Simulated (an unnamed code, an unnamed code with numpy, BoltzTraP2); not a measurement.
# BaTe: deformation potentials from strained cells, part 2 of 2

What does a small strain do to the gap and valleys of BaTe? The cell was relaxed beforehand at this level; its volume lies 11.1 % over that of the starting entry.

unnamed code; DFT PBE, scalar-relativistic, plane waves, PAW.

So far. Step 6 (Strained cell: along z, +0.5 %): At this level the gap is 1.66 eV on the k-mesh of the self-consistent run, which can miss the band edges. Step 7 (Strained cell: along z, -0.5 %): The run ends at a pressure of 0.15 GPa.

The database entry behind the starting cell differs from later determinations by our own check (about 2.5 % short), so it need not match the best structure at ambient conditions.

### 8. Strained cell: shear along [111], +0.5 %

A shear along [111] gives the trigonal potential and C44.

The cell differs from the one that the last finished run ended in (a 4.983 → 5.020 Å, b 4.983 → 5.020 Å, c 4.995 → 5.020 Å, α 59.9 → 59.3°, β 59.9 → 59.3°, γ 60.2 → 59.3°).

Contents of input.yaml:

```yaml
crystal:
  lattice:
    - [0.0353225587, 3.5499171541, 3.5499171541]
    - [3.5499171541, 0.0353225587, 3.5499171541]
    - [3.5499171541, 3.5499171541, 0.0353225587]
  atoms:
    - { symbol: Ba, position: [0.0, 0.0, 0.0] }
    - { symbol: Te, position: [0.5, 0.5, 0.5] }
kpoints:
  mp_grid: { grid: [6, 6, 6] }
hamiltonian:
  xc: pbe
scf:
  occupations: { method: gaussian, width: 0.01 }
  n_extra_bands: 8
output:
  forces: true
  stress: true
  eigenvalues: true
  eigenstates:
    kpoints: [[0.0, 0.5, 0.5], [0.5, 0.0, 0.5], [0.5, 0.5, 0.0], [0.0, 0.0, 0.0]]
  write_potential: true
  volumetric_format: npy
```

On the command line:

```sh
> dft run input.yaml --threads 2 --pin off --max-ram 5120MiB --backend cpu --events-out ev --progress --plain --runs-dir out
```

Numbers of over 12 decimals in the logs are rounded to 6 here.

Output:

```text
[...]
Crystal: 2 atoms, lattice volume = 88.136 Å³
Basis set: ecut = 420 eV, 1741 PW (Γ), exchange–correlation on 72×72×72 points (8 copies of the dense FFT grid, shifted against one another)
Bands: 21, of which v1, the nominal top of the filled ones, is band 13 counted from 1 (12 counted from 0)
Symmetry: 12 space group operations
[...]
k-points: 32 of 216
[...]
k-point 0: bands = [... 9 lower, -3.3203, 6.0794, 6.1280, 6.1280, 8.9567, 9.0934, 9.1633, 9.1633, ... 4 higher]
  k-point 1: bands = [... 9 lower, -3.1483, 5.3725, 5.7475, 5.7951, 9.1310, 9.3967, 9.4766, 10.0543, ... 4 higher]
  k-point 2: bands = [... 9 lower, -2.8209, 4.4007, 5.2532, 5.3071, 9.5152, 10.2129, 10.3027, 11.4203, ... 4 higher]
  k-point 31: bands = [... 9 lower, -2.6620, 4.0042, 5.1362, 5.1362, 10.2400, 10.8497, 10.9861, 10.9861, ... 4 higher]
[key lines of the parts left out:]
SCF converged after 7 iterations
Free energy (F): -12933.136746 eV
Fermi energy:    6.946713 eV
P = ⅓ Tr σ = 0.0018 GPa (0.018 kbar)
```

The job ended after 2.6 s (2 threads of Arm Neoverse V2, shared host; peak memory 0.38 GiB; 5 s of CPU time).

From the run's Fermi level; bands 1 to 13 are filled. Levels at the listed points:

| k1 | k2 | k3 | band 11 (eV) | band 12 (eV) | band 13 (eV) | band 14 (eV) | band 15 (eV) | band 16 (eV) |
| --- | --- | --- | --- | --- | --- | --- | --- | --- |
| 0 | 0.5 | 0.5 | -1.898 | -1.21 | -1.169 | 0.8187 | 3.629 | 3.76 |
| 0.5 | 0 | 0.5 | -1.898 | -1.21 | -1.169 | 0.8187 | 3.629 | 3.76 |
| 0.5 | 0.5 | 0 | -1.898 | -1.21 | -1.169 | 0.8187 | 3.629 | 3.76 |
| 0 | 0 | 0 | -0.8673 | -0.8187 | -0.8187 | 2.01 | 2.147 | 2.217 |

The run ends at a pressure of 0.00 GPa.

### 9. Strained cell: shear along [111], -0.5 %

The opposite sign, so that central differences cancel the even orders.

The cell differs from the one that the last finished run ended in (a 5.020 → 4.971 Å, b 5.020 → 4.971 Å, c 5.020 → 4.971 Å, α 59.3 → 60.7°, β 59.3 → 60.7°, γ 59.3 → 60.7°).

input.yaml, the sections that differ from step 8:

```yaml
crystal:
  lattice:
    - [-0.0353225587, 3.5145945953, 3.5145945953]
    - [3.5145945953, -0.0353225587, 3.5145945953]
    - [3.5145945953, 3.5145945953, -0.0353225587]
  atoms:
    - { symbol: Ba, position: [0.0, 0.0, 0.0] }
    - { symbol: Te, position: [0.5, 0.5, 0.5] }
# kpoints, hamiltonian, scf, output: as in step 8
```

Output:

```text
[...]
Crystal: 2 atoms, lattice volume = 88.136 Å³
Basis set: ecut = 420 eV, 1765 PW (Γ), exchange–correlation on 72×72×72 points (8 copies of the dense FFT grid, shifted against one another)
Bands: 21, of which v1, the nominal top of the filled ones, is band 13 counted from 1 (12 counted from 0)
Symmetry: 12 space group operations
[...]
k-points: 32 of 216
[...]
k-point 0: bands = [... 9 lower, -3.3203, 6.0961, 6.0961, 6.1433, 8.9702, 9.0980, 9.0980, 9.2108, ... 4 higher]
  k-point 1: bands = [... 9 lower, -3.1486, 5.3561, 5.7641, 5.8108, 9.1337, 9.4130, 9.4961, 10.0216, ... 4 higher]
  k-point 2: bands = [... 9 lower, -2.8214, 4.3916, 5.2771, 5.3303, 9.5255, 10.2171, 10.3025, 11.3887, ... 4 higher]
  k-point 31: bands = [... 9 lower, -2.6605, 4.0219, 5.0570, 5.0570, 10.2120, 10.9000, 11.0594, 11.0594, ... 4 higher]
[key lines of the parts left out:]
SCF converged after 7 iterations
Free energy (F): -12933.136767 eV
Fermi energy:    6.954336 eV
P = ⅓ Tr σ = 0.0018 GPa (0.018 kbar)
```

The job ended after 2.7 s (2 threads; peak memory 0.38 GiB; 5.1 s of CPU time).

From the run's Fermi level; bands 1 to 13 are filled. Levels at the listed points:

| k1 | k2 | k3 | band 11 (eV) | band 12 (eV) | band 13 (eV) | band 14 (eV) | band 15 (eV) | band 16 (eV) |
| --- | --- | --- | --- | --- | --- | --- | --- | --- |
| 0 | 0.5 | 0.5 | -1.906 | -1.218 | -1.176 | 0.8111 | 3.621 | 3.752 |
| 0.5 | 0 | 0.5 | -1.906 | -1.218 | -1.176 | 0.8111 | 3.621 | 3.752 |
| 0.5 | 0.5 | 0 | -1.906 | -1.218 | -1.176 | 0.8111 | 3.621 | 3.752 |
| 0 | 0 | 0 | -0.8583 | -0.8583 | -0.8111 | 2.016 | 2.144 | 2.144 |

The run ends at a pressure of 0.00 GPa.

### 10. Deformation potentials

Levels of different cells share no zero. Differences between bands need none; single edges are taken against the potential at the nuclei and a deep semicore band.

This step: DFT PBE, scalar-relativistic, plane waves, PAW (unnamed code with numpy post-processing).

This step gave:

```
bulk modulus                            : 28.6 GPa
conduction volume potential             : 1.285 eV, from the deepest semicore band
valence volume potential                : -0.579 eV, from the deepest semicore band
C11                                     : 66.8 GPa
C12                                     : 9.6 GPa
C44                                     : 11.3 GPa
shear deformation potential b           : -0.701 eV (Bir-Pikus, valence band at Γ)
shear deformation potential d           : -1.843 eV (Bir-Pikus, valence band at Γ)
Ξu of the X valleys                     : 0.054 eV, Herring-Vogt Xi_u of that conduction valley
volume deformation potential of the gap : 1.864 eV, dE_gap/dlnV
pressure coefficient of the gap         : -65.1 meV/GPa
```

Central differences at +-0.005; hydro per unit volume strain; trig: xy = yz = xz; mean over a degenerate set; potential at the nuclei: smooth potential under a Gaussian of 0.2 Å, mean over atoms; neither reference gives absolute potentials. Deformation, by row:

| strain | band | point | kx (Å⁻¹) | ky (Å⁻¹) | kz (Å⁻¹) | dE/d(strain), from the electrostatic potential at the nuclei (eV) | the same from the deepest semicore band (eV) | lowest branch less the mean (eV) | highest branch less the mean (eV) |
| --- | --- | --- | --- | --- | --- | --- | --- | --- | --- |
| hydro | conduction | X | -0.889 | 0 | 0 | 3.371 | 1.285 | - | - |
| hydro | valence | Γ | 0 | 0 | 0 | 1.507 | -0.579 | 0 | 0 |
| zz | conduction | X | -0.889 | 0 | 0 | 3.35 | 1.279 | - | - |
| zz | conduction | X | 0 | 0 | -0.889 | 3.404 | 1.333 | - | - |
| zz | valence | Γ | 0 | 0 | 0 | 1.499 | -0.572 | -1.402 | 0.701 |
| trig | conduction | X | -0.889 | 0 | 0 | -0.01 | -0.012 | - | - |
| trig | valence | Γ | 0 | 0 | 0 | -0.002 | -0.005 | -6.386 | 3.193 |

One per cent more volume, by uniform scaling, moves the gap of 1.66 eV by +19 meV.

### 11. Summary of results

```json
{"bulk modulus": "28.6 GPa", "conduction volume potential": "1.285 eV, from the deepest semicore band", "valence volume potential": "-0.579 eV, from the deepest semicore band", "C11": "66.8 GPa", "C12": "9.6 GPa", "C44": "11.3 GPa", "shear deformation potential b": "-0.701 eV (Bir-Pikus, valence band at Γ)", "shear deformation potential d": "-1.843 eV (Bir-Pikus, valence band at Γ)", "Ξu of the X valleys": "0.054 eV, Herring-Vogt Xi_u of that conduction valley", "volume deformation potential of the gap": "1.864 eV, dE_gap/dlnV", "pressure coefficient of the gap": "-65.1 meV/GPa"}
```

What this shows: The gap changes by 1.86 eV per unit of uniform volume strain, and by -65 meV per GPa of hydrostatic pressure. Uniform shrinking of the cell narrows the gap. Differences between bands need no reference. Shifts of a single edge depend on the reference, and neither one used here is absolute. Spin–orbit coupling is left out, which can shift and split bands of the heavier elements.

[Launcher and loader lines and one remark on files are left out of these logs.]

[Logs are printed without paths, hosts, clocks, repeated set-up lines and the standing remarks that a program may print on its own settings, such as how far it seeks lower states.]

[Hosts, paths, dates, database ids (printed as entryN), source tags and the programs' standing remarks are cut or masked in the printed files.]
